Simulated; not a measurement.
# Hf_Si in Si3N4 (P6_3/m), charge 0, part 2 of 2

Aim: the structure, spin and electronic states of Hf_Si in Si3N4 (P6_3/m) with charge 0. The model is a cell of 126 host atoms with 1 Si taken out and 1 Hf put in.

Plane-wave PAW DFT, PBEsol; relaxation and single points of a defect supercell.

So far: The starting structure; Relaxation, PBEsol.

## (3) Levels and charges at this geometry

Level of this step: plane-wave PAW DFT, PBEsol; single point of a neutral defect supercell on the structure relaxed with PBEsol; PAW set soft_1.

The relaxed structure is kept and the sampling changed to a 2×2×2 shifted mesh. This run also reports how far each state near the gap is spread.

The sampling is now a 2×2×2 shifted mesh.

The input, q0.point/input.yaml:

```yaml
crystal:
  checkpoint: "../q0.relax.run"
  host: checkpoint
basis:
  ecutwfc: 420
  xc_grid: 2
hamiltonian:
  xc: pbesol
  pseudopotentials: { kind: paw, paw: { folder: soft_1 }, xc_functional: pbe }
kpoints:
  mp_grid: { grid: [2, 2, 2], shift: [0.5, 0.5, 0.5] }
scf:
  occupations: { method: fermi_dirac, width: 0.01 }
  max_iter: 60
output:
  forces: true
  eigenvalues: true
  charged_corrections:
    epsilon: [4.29, 4.29, 4.37]
    static_epsilon: [8.29, 8.29, 8.25]
    defect_position: [0.352834, 0.473222, 0.583333]
  eigenstates: { localisation: true }
  populations: true
  band_densities: [{ bands: [v1, v1] }, { bands: [c1, c1] }]
  write_density: true
  write_potential: true
  volumetric_format: npy
checkpoint:
  read: "../q0.relax.run"
  write: "../q0.point.run"
  compress: false
  write_wavefunctions: false
  write_every: 100000
```

On the command line:

```sh
dft run input.yaml --threads 4 --pin off --max-ram 15073MiB --backend cpu --events-out ev --progress --plain --runs-dir out
```

Numbers of over 12 decimals in the logs are rounded to 6 here.

What it wrote:

```text
[...]
crystal.checkpoint: the structure is that of <dir>, a `relax` run, at its step 7: its result, under pbesol at a charge of 0 e; 126 atoms read, 0 with a starting moment; crystal.structure_sha256 for this input is
[...]
Crystal: 126 atoms, lattice volume = 1318.628 Å³
Basis set: ecut = 420 eV, 25805 PW (Γ), exchange–correlation on 180×180×120 points (8 copies of the dense FFT grid, shifted against one another)
Bands: 425, of which v1, the nominal top of the filled ones, is band 299 counted from 1 (298 counted from 0)
Symmetry: 1 space group operations
[...]
k-points: 4 of 8 (time reversal used)
[...]
iter 1 solved again at ethr=2.31e-7 eV; its pass at ethr=3.10e-3 eV (dr2=1.38e-3 eV) is discarded
[...]
SCF iter   4: F=-75940.929812 eV  HF=-75940.929812 eV  |F-HF|=1.34e-8  |Δ(HF+E_count)|=   4.32e-8  Δρ=1.24e-6  dr2=3.28e-8  ethr=1.67e-11  ⟨swp⟩=15.0  Hψ=13447  notcnv=0
SCF 1 converged in 4 iterations: F = -75940.929812 eV  dr2 = 3.28e-8
[...]
SCF converged after 4 iterations
Free energy (F): -75940.929812 eV
[...]
Internal energy: -75940.929812 eV  (E = F + TS)
E sigma→0 (E₀):  -75940.929812 eV
Fermi energy:    10.175301 eV
[...]
--- Forces (eV/Å), atoms counted from 1 ---
  atom   1  Si    -0.00003227    -0.00064935     0.00043690
  atom   2  Si     0.00065172    -0.00242770    -0.00175055
  [... 41 atoms left out ...]
  atom  44  Hf     0.00056905    -0.00892609     0.00258045
  [... 4 atoms left out ...]
  atom  49  Si     0.00258648     0.00127016    -0.00065659
  [... 6 atoms left out ...]
  atom  56  Si    -0.00338900    -0.00181624    -0.00102407
  [... 5 atoms left out ...]
  atom  62  N     -0.00008341     0.00664089    -0.00076949
  [... 4 atoms left out ...]
  atom  67  N      0.00078870    -0.00304341    -0.00296226
  [... 3 atoms left out ...]
  atom  71  N     -0.00096741     0.00529773    -0.00270650
  [... 11 atoms left out ...]
  atom  83  N      0.00074090     0.00112570     0.00179439
  [... 2 atoms left out ...]
  atom  86  Si     0.00082245    -0.00239339     0.00265231
  [... 26 atoms left out ...]
  atom 113  N      0.00204745     0.00511196     0.00053503
  [... 13 atoms left out ...]
  max |Σ_I F_I| component: 2.59e-5 eV/Å
--- Band table (eV) ---
[...]
[... further k-points left out ...]
--- Löwdin populations: 126 sites ---
  site symbol       q [e]
     0     Si      2.6426
     1     Si      2.6589
  [... 41 atoms left out ...]
    43     Hf     24.8650
  [... 4 atoms left out ...]
    48     Si      2.6488
  [... 6 atoms left out ...]
    55     Si      2.6550
  [... 5 atoms left out ...]
    61      N      5.8636
  [... 4 atoms left out ...]
    66      N      5.8414
  [... 3 atoms left out ...]
    70      N      5.8457
  [... 11 atoms left out ...]
    82      N      5.8861
  [... 2 atoms left out ...]
    85     Si      2.6589
  [... 26 atoms left out ...]
   112      N      5.8457
  [... 13 atoms left out ...]
  spilling = 0.013495 (of n_electrons = 598.000000)
--- Band densities, each state counted as filled ---
  window                                       electrons  max residual (eV)  cut levels
  bands: [v1, v1]                               2.000000             3.0e-9           0
  bands: [c1, c1]                               2.000000             1.3e-4           0
```

The job ended after 3.7 min (4 threads of Arm Neoverse V1, shared host; peak memory 9.1 GiB).

Reading the cycles: dr2 is the Hartree energy of the density residual (eV), the measure of convergence; HF is the Harris–Foulkes estimate of the energy, which meets the free energy F at convergence.

Under PBEsol at a 2×2×2 shifted mesh the largest force component on this structure is 0.01 eV/Å.

From eigenstates.tsv, first k-point; energies on the run's zero. The participation number counts the atoms that a state is spread over, of 126; bands count from 0.

| spin | band | energy (eV) | occupation | participation | largest share on | share |
| --- | --- | --- | --- | --- | --- | --- |
| both | 293 | 7.817 | 2.00 | 69.8 | N62 | 0.04 |
| both | 294 | 7.842 | 2.00 | 58.1 | N62 | 0.06 |
| both | 295 | 7.957 | 2.00 | 30.4 | N20 | 0.09 |
| both | 296 | 7.972 | 2.00 | 30.3 | N22 | 0.07 |
| both | 297 | 8.045 | 2.00 | 72.7 | N62 | 0.04 |
| both | 298 | 8.093 | 2.00 | 59.3 | N19 | 0.04 |
| both | 299 | 12.166 | 0.00 | 6.7 | Hf44 | 0.36 |
| both | 300 | 12.422 | 0.00 | 11.1 | Hf44 | 0.26 |
| both | 301 | 12.698 | 0.00 | 21.6 | Hf44 | 0.17 |
| both | 302 | 12.902 | 0.00 | 95.0 | Hf44 | 0.03 |
| both | 303 | 13.001 | 0.00 | 79.2 | Hf44 | 0.07 |

Under PBEsol at the first k-point of a 2×2×2 shifted mesh, the highest filled state is spread over 59 of 126 atoms, and the lowest empty one, 4.07 eV above it, is spread over 7 of 126 atoms.

Valence electrons by atom (Löwdin), nearest atoms first, with the excess over far atoms of the same element, which can also hold differences between inequivalent host sites (the log counts sites from 0):

| atom | distance from the centre (Å) | electrons | excess |
| --- | --- | --- | --- |
| Hf44 | 0.12 | 24.865 | - |
| N67 | 1.87 | 5.841 | -0.064 |
| N62 | 2.01 | 5.864 | -0.042 |
| N71 | 2.01 | 5.846 | -0.060 |
| N113 | 2.01 | 5.846 | -0.060 |
| Si2 | 2.96 | 2.659 | 0.016 |
| Si86 | 2.96 | 2.659 | 0.016 |
| N83 | 2.97 | 5.886 | -0.019 |

Smooth density of the highest filled band in the ab plane at fractional z = 0.583, through the centre, with atoms of Si and Hf and N within 0.45 Å of it.

Values in units of 1e-2 Å⁻³, 13 rows by 16 columns, each cell a mean:
```
0.0 0.0 0.0 0.0 0.0 0.0 0.0 0.0 0.0 0.0 0.3 0.1 0.0 0.0 0.0 0.0
0.0 0.0 0.0 0.0 0.1 0.0 0.0 0.0 0.0 0.0 0.0 0.0 0.0 0.0 0.3 0.2
0.0 0.0 0.0 0.7 0.7 0.1 0.0 0.1 0.3 0.7 0.1 0.0 0.0 0.3 1.1 0.1
0.2 0.0 0.0 0.3 0.3 0.0 0.0 0.3 0.9 0.3 0.0 0.0 0.0 0.5 0.2 0.1
0.6 0.0 0.0 0.0 0.0 0.0 0.0 0.0 0.0 0.0 0.0 0.0 0.0 0.0 0.0 0.4
0.0 0.0 0.0 0.0 0.1 0.0 0.0 0.0 0.0 0.0 0.0 0.0 0.0 0.0 0.0 0.0
0.0 0.0 0.1 0.9 0.2 0.1 0.1 0.0 0.3 0.5 0.1 0.0 0.0 0.1 0.2 0.2
0.0 0.0 0.4 0.8 0.0 0.1 0.0 0.0 0.2 0.6 0.0 0.0 0.1 1.1 0.9 0.1
0.0 0.0 0.1 0.0 0.1 1.1 0.1 0.0 0.0 0.0 0.0 0.0 0.1 0.1 0.0 0.0
0.0 0.0 0.0 0.0 0.2 0.4 0.0 0.0 0.0 0.0 0.0 0.0 0.0 0.0 0.0 0.0
0.0 0.0 0.0 0.0 0.1 0.0 0.0 0.0 0.3 0.6 0.1 0.0 0.0 0.0 0.4 0.1
0.0 0.0 0.3 0.5 0.2 0.0 0.0 0.1 0.9 0.3 0.0 0.0 0.0 0.1 1.0 0.4
0.0 0.0 0.5 0.2 0.0 0.0 0.0 0.1 0.2 0.0 0.6 0.2 0.0 0.0 0.2 0.0
```
Columns run along a (13.2 Å), rows up along b (13.2 Å). Atoms in or near the plane, at fractional coordinates: Si at (0.02, 0.81), Hf at (0.36, 0.47), Si at (0.69, 0.14), Si at (0.19, 0.20), Si at (0.53, 0.88), Si at (0.86, 0.55), Si at (0.12, 0.65), Si at (0.45, 0.31), Si at (0.79, 0.98), N at (0.00, 0.67), N at (0.33, 0.31), N at (0.67, 0.00), N at (0.20, 0.46), N at (0.55, 0.12) and more.

Smooth density of the lowest empty band in the ab plane at fractional z = 0.583, through the centre, with atoms of Si and Hf and N within 0.45 Å of it.

Values in Å⁻³, 13 rows by 16 columns, each cell a mean:
```
0.00 0.00 0.00 0.00 0.00 0.00 0.00 0.00 0.00 0.00 0.00 0.00 0.00 0.00 0.00 0.00
0.00 0.00 0.00 0.00 0.00 0.00 0.00 0.00 0.00 0.01 0.00 0.00 0.00 0.00 0.00 0.00
0.00 0.00 0.00 0.00 0.00 0.00 0.00 0.00 0.01 0.01 0.00 0.00 0.00 0.00 0.00 0.00
0.00 0.00 0.00 0.00 0.00 0.00 0.00 0.00 0.02 0.01 0.00 0.00 0.00 0.00 0.00 0.00
0.00 0.00 0.00 0.00 0.00 0.00 0.00 0.03 0.05 0.03 0.00 0.00 0.00 0.00 0.00 0.00
0.00 0.00 0.00 0.00 0.00 0.01 0.10 0.22 0.08 0.01 0.00 0.00 0.00 0.00 0.00 0.00
0.00 0.00 0.01 0.03 0.01 0.07 0.10 0.07 0.01 0.00 0.00 0.00 0.00 0.00 0.00 0.00
0.00 0.00 0.01 0.01 0.17 0.19 0.03 0.01 0.00 0.00 0.00 0.00 0.00 0.00 0.00 0.00
0.00 0.00 0.00 0.01 0.03 0.01 0.01 0.00 0.00 0.00 0.00 0.00 0.00 0.00 0.00 0.00
0.00 0.00 0.00 0.00 0.01 0.02 0.02 0.00 0.00 0.00 0.00 0.00 0.00 0.00 0.00 0.00
0.00 0.00 0.00 0.00 0.00 0.00 0.00 0.00 0.00 0.00 0.00 0.00 0.00 0.00 0.00 0.00
0.00 0.00 0.00 0.00 0.00 0.00 0.00 0.00 0.00 0.00 0.00 0.00 0.00 0.00 0.00 0.00
0.00 0.00 0.00 0.00 0.00 0.00 0.00 0.00 0.00 0.00 0.00 0.00 0.00 0.00 0.00 0.00
```
Columns run along a (13.2 Å), rows up along b (13.2 Å). Atoms in or near the plane, at fractional coordinates: Si at (0.02, 0.81), Hf at (0.36, 0.47), Si at (0.69, 0.14), Si at (0.19, 0.20), Si at (0.53, 0.88), Si at (0.86, 0.55), Si at (0.12, 0.65), Si at (0.45, 0.31), Si at (0.79, 0.98), N at (0.00, 0.67), N at (0.33, 0.31), N at (0.67, 0.00), N at (0.20, 0.46), N at (0.55, 0.12) and more.

Electrostatic potential energy in the ab plane at fractional z = 0.583, through the centre, with atoms of Si and Hf and N within 0.45 Å of it. With pseudopotentials it is smooth inside the atoms' cores, unlike the true potential.

Ten even steps from '0' (-37 eV) to '9' (14 eV), each cell a mean:
```
9999999999999999999887621362462589999
9999999999999999986423677863236899999
8767899999998999852542689987789999999
3224899997678999732336899999999975686
5525899730169999865544799999988500252
2368998301599999996101699999987213652
4578765668999999995226999999999889876
0154332689999999998889999999999999861
2543633799999999999999999999999987730
8732358999999988889999999999997432567
9877889999998655678999998899873452589
9999999766874332479986578999852335899
9999984003733543689720169999875543699
9999971137632346898401599999997200599
9999987898766678876668999999997225899
9999999999852256332489999999999888999
9999999888500252552589999999999999999
9999986435535752236899999999999999999
8999843524899877789999999866789999999
9998514437999999999876785322689998668
9998644457999999987300543633799951038
9999884004999999985114632347899720279
9999961037999999998789875458865567999
9999987789999999999999850026332279999
```
Columns run along a (13.2 Å; values clipped at the 3rd and 97th percentile), rows up along b (13.2 Å). Atoms in or near the plane, at fractional coordinates: Si at (0.02, 0.81), Hf at (0.36, 0.47), Si at (0.69, 0.14), Si at (0.19, 0.20), Si at (0.53, 0.88), Si at (0.86, 0.55), Si at (0.12, 0.65), Si at (0.45, 0.31), Si at (0.79, 0.98), N at (0.00, 0.67), N at (0.33, 0.31), N at (0.67, 0.00), N at (0.20, 0.46), N at (0.55, 0.12) and more.

## (4) Summary of results

* charge: 0
* total moment: none, the run has no spin polarisation
* energy gained in the first finished relaxation of this state as set up: 10.40 eV, from the randomly displaced start
* largest displacement from the ideal sites: 0.28 Å
* neighbours of Hf44: N 1.97, N 1.97, N 1.98, N 1.99, N 2.85, Si 2.96, Si 2.96, Si 3.01 Å
* move of Hf44 off its site: 0.12 Å
* highest filled state at the first k-point: spread over 59 of 126 atoms
* lowest empty state at the first k-point: 4.07 eV above it, spread over 7 of 126 atoms

In words: At charge 0 the cell relaxes by 10.40 eV from its start (a figure that depends in part on that start) in its first finished relaxation; after the last one (PBEsol) atoms stand up to 0.28 Å from the ideal sites; at the first k-point the highest filled state is spread over 59 of 126 atoms and the lowest empty one lies 4.07 eV above it. place-levels (PBEsol) holds charge 0 at 0 μB, and puts (+1/0) at 0.00 eV (with band filling) and (0/−1) at 3.85 eV above the valence top, with a gap of 4.19 eV. The energy fell by 10.399 eV from the randomly displaced start; against the sites as typed, N62 ends farthest off, by 0.28 Å, once the mean shift is taken out. What this leaves open: the images are only 8.7 Å apart; PBEsol makes the gap too small and tends to spread out bound carriers; spin–orbit coupling, which can matter with heavy atoms, is left out.

[Logs are printed without paths, hosts, clocks, repeated set-up lines and the standing remarks that a program may print on its own settings, such as how far it seeks lower states.]

[Hosts, paths, dates, database ids (printed as entryN), source tags and the programs' standing remarks are cut or masked in the printed files.]

[A defect's name tells the site on which it was built; relaxed atoms can leave that site.]

[For some hosts the program warned that the k-mesh of the response run may be too coarse for force constants and the static dielectric constant; such warnings are not shown here.]
